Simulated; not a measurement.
# Formation energy and levels of the hydrogen interstitial H_i (bond centre, by F) in BaLiF3 (Pm-3m)

Charge states of H_i (bond centre, by F) in BaLiF3 (Pm-3m), set against the band edges. Model: a cell of 80 host atoms with 1 H put in.

Program: an electronic-structure code. Level of theory: place-levels on PBEsol runs: charge-transition levels and formation energies with image-charge correction and potential alignment at the atomic sites. Results are calculated unless marked as measured.

This is a report of a sequence of runs, with most program output left out.

**1. The structure**

The cell holds 81 atoms: 16 Ba, 16 Li, 48 F and 1 H. Its edges and angles: a = 11.197 Å, b = 11.197 Å, c = 11.197 Å, α = 60.0°, β = 60.0°, γ = 60.0°. It derives from BaLiF3 (space group Pm-3m). Nearest the centre at fractional (0.438, 0.312, 0.812): H81 at 0.00 Å, F55 at 0.99 Å, Li14 at 0.99 Å, F49 at 2.21 Å, F77 at 2.21 Å, F40 at 2.21 Å, F8 at 2.21 Å, F26 at 2.97 Å.

Structure file:

The host's dielectric constants go in as inputs: 2.69 for the electrons alone, 15.66 with the ions, from a response run on this crystal (DFPT, PBEsol) at that run's own cell.

The cell's shortest repeat is 11.2 Å.

**2. The runs of each charge state**

A transition level is the Fermi level at which two charge states cost the same, so each charge needs its own total energy, at its own relaxed structure.

Each atom starts 0.05 Å or so off its site in a random direction: a symmetric start keeps its symmetry, and would miss off-centre moves and Jahn–Teller distortions. Forces are taken at one point at (¼, ¼, ¼). The cell holds 1 electron more than the neutral one, with a uniform background that keeps it neutral on the whole.

The sampling was tested on the host first: at the k-points planned (1x1x1 shifted 0.25 0.25 0.25) its energy lies 0.005 eV an atom from the dense-mesh value, under the bound of 0.02 eV set for this test; that bounds the host's error, not the defect's.

One state's input; the others differ in charge, spin, start and seed, and in occupations where the table says so.

qm1.relax/input.yaml

```yaml
crystal:
  lattice:
    - [0.0, 3.95861044, 3.95861044]
    - [3.95861044, 0.0, 3.95861044]
    - [3.95861044, 3.95861044, 0.0]
  atoms:
    - { symbol: Ba, position: [0.0, 0.0, 0.0] }
    - { symbol: Ba, position: [0.5, 0.5, 0.5] }
    - { symbol: Li, position: [0.25, 0.25, 0.25] }
    - { symbol: Li, position: [0.75, 0.75, 0.75] }
    - { symbol: F, position: [0.0, 0.5, 0.5] }
    - { symbol: F, position: [0.5, 0.0, 0.0] }
    - { symbol: F, position: [0.0, 0.0, 0.5] }
    - { symbol: F, position: [0.5, 0.5, 0.0] }
    - { symbol: F, position: [0.0, 0.5, 0.0] }
    - { symbol: F, position: [0.5, 0.0, 0.5] }
  supercell: [2, 2, 2]
  defects: [{ interstitial: { symbol: H, position: [0.4375, 0.3125, 0.8125] } }]
total_charge: -1
basis:
  ecutwfc: 420
  xc_grid: 2
hamiltonian:
  xc: pbesol
kpoints:
  mp_grid: { grid: [1, 1, 1], shift: [0.25, 0.25, 0.25] }
scf:
  occupations: { method: fixed }
  max_iter: 80
output:
  forces: true
  charged_corrections: { epsilon: 2.69, static_epsilon: 15.66 }
relax:
  f_tol: 0.02
  max_steps: 80
  random_displacement: { amplitude: 0.05, seed: 8340 }
checkpoint:
  write: "../qm1.relax.run"
  compress: false
  write_wavefunctions: true
  write_every: 100000
```

Launch:

```bash
$ dft run input.yaml --threads 4 --pin off --max-ram 7536MiB --backend cpu --events-out ev --progress --plain --runs-dir out
```

Defect states can disperse in a cell of this size, so the energy is taken again at a 2×2×2 shifted mesh, on the relaxed structure.

The run of this state that the levels use, under PBEsol:

qm1.point/input.yaml

```yaml
crystal:
  checkpoint: "../qm1.relax.run"
  host: checkpoint
total_charge: -1
basis:
  ecutwfc: 420
  xc_grid: 2
hamiltonian:
  xc: pbesol
kpoints:
  mp_grid: { grid: [2, 2, 2], shift: [0.5, 0.5, 0.5] }
scf:
  occupations: { method: fermi_dirac, width: 0.01 }
  max_iter: 80
output:
  forces: true
  eigenvalues: true
  charged_corrections:
    epsilon: 2.69
    static_epsilon: 15.66
    defect_position: [0.4375, 0.3125, 0.8125]
  eigenstates: { localisation: true }
  populations: true
  band_densities: [{ bands: [v1, v1] }, { bands: [c1, c1] }]
  write_density: true
  write_potential: true
  volumetric_format: npy
checkpoint:
  read: "../qm1.relax.run"
  write: "../qm1.point.run"
  compress: false
  write_wavefunctions: false
  write_every: 100000
```

Relaxations under PBEsol at one point at (¼, ¼, ¼); times on 4 threads of Arm Neoverse V2, shared host:

```csv
charge,moment (μB),occupations,outcome,steps,largest displacement against the far atoms (Å),time
−1,0,fixed,converged,13,1.63,3.4 min
0,1,fixed,converged,20,1.50,10 min
+1,0,fixed,converged,12,1.02,2.6 min
```

Single points under PBEsol at a 2×2×2 shifted mesh; times on 4 threads of Arm Neoverse V2, shared host:

```csv
charge,moment (μB),occupations,outcome,time
−1,0,fermi-dirac,converged,1.9 min
0,1,fermi-dirac,converged,4.4 min
+1,0,fermi-dirac,converged,2 min
```

Distances (Å) from H81 to the nearest atoms after relaxation with PBEsol:

```csv
charge,moment (μB),1.,2.,3.,4.,5.,6.
−1,0,Li 1.97,F 2.16,F 2.19,Ba 2.20,Ba 2.20,F 2.54
0,1,F 1.57,F 2.16,F 2.25,Li 2.29,Ba 2.31,Ba 2.31
+1,0,F 1.14,F 1.14,Li 1.83,F 2.46,F 2.46,Ba 2.62
```

**3. Levels against the band edges, PBEsol**

A charged cell interacts with its images and the background, and its potential has another zero than the host's. place-levels removes the first by a point-charge model, screened by the static dielectric constant since the ions have relaxed around the charge, and the second by comparing potentials at atoms far from the defect.

The host is a run of the defect-free crystal in the same cutoffs, grids and k-points, so that basis and sampling errors cancel in part in the differences. Its band edges come from a run of the primitive cell that searches the zone for them. Chemical potentials are energies per atom of H (H2 molecule), run with the same functional and cutoff.

levels.point.yaml

```yaml
host:
  run: host.point.run
  levels_from: { run: edges.point.run }
states: [qm1.point.run, q0_M1.point.run, qp1.point.run]
geometry_from:
  qm1.point.run: qm1.relax.run
  q0_M1.point.run: q0_M1.relax.run
  qp1.point.run: qp1.relax.run
chemical_potentials:
  H:
    energy: -15.609288
    dataset: "<sha256 of the dataset>"
epsilon: 2.69
static_epsilon: 15.66
vertical:
  - { from: qm1.point.run, to: qm1.point_neutral.run }
  - { from: qp1.point.run, to: qp1.point_neutral.run }
```

Launch:

```bash
$ dft place-levels levels.point.yaml -- --threads 4 --pin off --max-ram 7536MiB
```

Elapsed: 0.35 s, on 4 threads of Arm Neoverse V2, shared host.

Under PBEsol the gap is 6.62 eV, (+1/0) 5.75, (0/−1) 4.29 eV; the steps are inverted, so the lowest state changes at (+1/−1) 5.02 eV.

Levels between the charges placed, in eV above the valence top:

```csv
,gap (eV),(+1/0),(0/−1)
PBEsol,6.62,5.75,4.29
```

Corrections by state:

```csv
charge,moment (μB),image terms and alignment (eV),band filling (eV),ε used,"over the lowest of its charge, as the program ranks them, band filling apart (eV)"
+1,0.0,0.127,-,15.66,0.000
0,1.0,0.000,-,-,0.000
−1,0.0,0.180,-,15.66,0.000
```

The charged structures listed were also run neutral, and place-levels reads from each pair, by the potential or the spins, how wide the charge is by which they differ; that can be the carrier of either run.

```csv
charge,rms radius (Å),spread where it is widest against the cell (Å),wide from (Å),reading
+1,7.5,4.42,1.58,wide
−1,1.5,0.92,1.58,narrow
```

The neutral runs of these pairs need not share the spin of the lowest neutral state, and very wide values only mean spread over the cell.

From the program's caveats on the states, each cut to its opening words:

- charge +1: it parts from the run at its places by a charge that spreads by about 4.4 Å along one vector (1.6 Å or more is wide), by its potential at epsilon 2.69, taken [...]
- charge +1: its displacements don't fall off away from the defect: farther atoms stand 0.043 Å off the host's places
- charge 0 (1 μB): its displacements don't fall off away from the defect: farther atoms stand 0.027 Å off the host's places
- charge −1: the far atoms show a dipole or second moment of the defect's charge, for which the correction takes or leaves out 0.118 eV: further moments aren't read, and [...]
- charge −1: its displacements don't fall off away from the defect: farther atoms stand 0.02 Å off the host's places

Chemical potentials of the elements' reference phases, run alike. Formation energy by charge state (elemental references; gap 6.62 eV):

```csv
charge,at valence top (eV),at conduction bottom (eV),correction included (eV)
+1,-2.49,4.12,0.13
0,3.25,3.25,0.00
−1,7.54,0.92,0.18
```

| Fermi level (eV) | lowest formation energy (eV) |
| --- | --- |
| 0.00 | -2.49 |
| 0.60 | -1.89 |
| 1.20 | -1.29 |
| 1.80 | -0.69 |
| 2.40 | -0.09 |
| 3.01 | 0.51 |
| 3.61 | 1.12 |
| 4.21 | 1.72 |
| 4.81 | 2.32 |
| 5.41 | 2.12 |
| 6.02 | 1.52 |
| 6.62 | 0.92 |

**4. The same at the relaxations' own k-points**

The relaxations' own energies give the levels at their sampling, for comparison.

levels.relax_mesh.yaml

```yaml
host:
  run: host.relax.run
  levels_from: { run: edges.relax.run }
states: [qm1.relax.run, q0_M1.relax.run, qp1.relax.run]
chemical_potentials:
  H:
    energy: -15.609288
    dataset: "<sha256 of the dataset>"
```

Launch:

```bash
$ dft place-levels levels.relax_mesh.yaml -- --threads 4 --pin off --max-ram 7536MiB
```

Wall time 0.13 s (4 threads).

Levels between neighbouring charges, in eV above the valence top:

```csv
,gap (eV),(+1/0),(0/−1)
"one point at (¼, ¼, ¼)",6.62,5.75,4.25
a 2×2×2 shifted mesh,6.62,5.75,4.29
```

Going from one point at (¼, ¼, ¼) to a 2×2×2 shifted mesh moves the levels that carry no band-filling term by up to 0.03 eV and formation energies against the elements by up to 0.05 eV.

**5. Placing the levels, r2SCAN**

r2SCAN on the same structure is run to see how far the result rests on the functional, though not on the errors that semilocal functionals share; the sampling changes too, to one point at (¼, ¼, ¼), so differences hold both changes.

qm1.r2scan/input.yaml

```yaml
crystal:
  checkpoint: "../qm1.relax.run"
  host: checkpoint
total_charge: -1
basis:
  ecutwfc: 500
  xc_grid: 2
hamiltonian:
  xc: r2scan
kpoints:
  mp_grid: { grid: [1, 1, 1], shift: [0.25, 0.25, 0.25] }
scf:
  occupations: { method: fermi_dirac, width: 0.01 }
  max_iter: 80
output:
  forces: true
  eigenvalues: true
  charged_corrections:
    epsilon: 2.69
    static_epsilon: 15.66
    defect_position: [0.4375, 0.3125, 0.8125]
checkpoint:
  write: "../qm1.r2scan.run"
  compress: false
  write_wavefunctions: false
  write_every: 100000
```

It took 40 s on 4 threads; peak memory 2.9 GiB.

levels.r2scan.yaml

```yaml
host:
  run: host.r2scan.run
  levels_from: { run: edges.r2scan.run }
states: [qm1.r2scan.run, q0_M1.r2scan.run, qp1.r2scan.run]
geometry_from:
  qm1.r2scan.run: qm1.relax.run
  q0_M1.r2scan.run: q0_M1.relax.run
  qp1.r2scan.run: qp1.relax.run
chemical_potentials:
  H:
    energy: -15.945667
    dataset: "<sha256 of the dataset>"
```

Launch:

```bash
$ dft place-levels levels.r2scan.yaml -- --threads 4 --pin off --max-ram 7536MiB
```

The job ended after 0.18 s (4 threads).

Under r2SCAN the gap is 7.43 eV, (+1/0) 6.04, (0/−1) 4.86 eV; the steps are inverted, so the lowest state changes at (+1/−1) 5.45 eV.

**6. Cost and result**

Levels between neighbouring charges, in eV above each run's own valence top:

```csv
,gap (eV),(+1/0),(0/−1),CPU time a state at this stage (restarts are quicker than cold starts)
"PBEsol, 2×2×2 shifted mesh",6.62,5.75,4.29,11 min
"r2SCAN on PBEsol structures, (¼, ¼, ¼)",7.43,6.04,4.86,4.4 min
```

**7. Outcome**

| Item | Value |
| --- | --- |
| gap of the host | 6.62 eV (PBEsol) |
| level (plus 1/0) | 5.75 eV above the valence top, not a change between lowest states |
| level (0/minus 1) | 4.29 eV above the valence top, not a change between lowest states |
| level (plus 1/minus 1) | 5.02 eV above the valence top |
| lowest of the charges placed, just above the valence top (0.02 eV) | +1 |
| lowest of the charges placed, just below the conduction bottom (0.02 eV) | −1 |
| lowest formation energy at mid-gap of the charges run, elemental references | 0.81 eV |

Of the charges placed (−1, 0 and +1), the lowest changes at 5.02 eV (+1/−1) above the valence top, in a gap of 6.62 eV. (+1/−1) passes over charge 0, which lies 0.73 eV above the two there; a lower structure or spin state of it, if missed, would change that. Charges above +1 and below −1 were not placed, so these runs say nothing of levels that involve them. States placed: +1 at 0 μB; 0 at 1 μB; −1 at 0 μB. Other spin states or structures, where not listed, weren't placed. At charge −1, 0 and +1 the atom put in ends up to 1.6 Å from its starting place, so the name tells the start alone and the levels can join different sites. H is taken at its element; compounds, which aren't counted here, bound the chemical potentials and would shift these formation energies. Going from one point at (¼, ¼, ¼) to a 2×2×2 shifted mesh moves the levels that carry no band-filling term by up to 0.03 eV and formation energies against the elements by up to 0.05 eV. Keep in mind: PBEsol makes the gap too small and tends to spread out bound carriers; where a gas molecule sets a chemical potential or the host's formation energy, its binding is uncorrected; spin–orbit coupling, which can matter with heavy atoms, is left out.

[Logs are printed without paths, hosts, clocks, repeated set-up lines and the standing remarks that a program may print on its own settings, such as how far it seeks lower states.]

[Hosts, paths, dates, database ids (printed as entryN), source tags and the programs' standing remarks are cut or masked in the printed files.]

[Where a table of states has a column of steps, it counts the stored structures, which are thinned; the runs took as many ionic steps or more.]

[A defect's name tells the site on which it was built; relaxed atoms can leave that site.]

[For some hosts the program warned that the k-mesh of the response run may be too coarse for force constants and the static dielectric constant; such warnings are not shown here.]
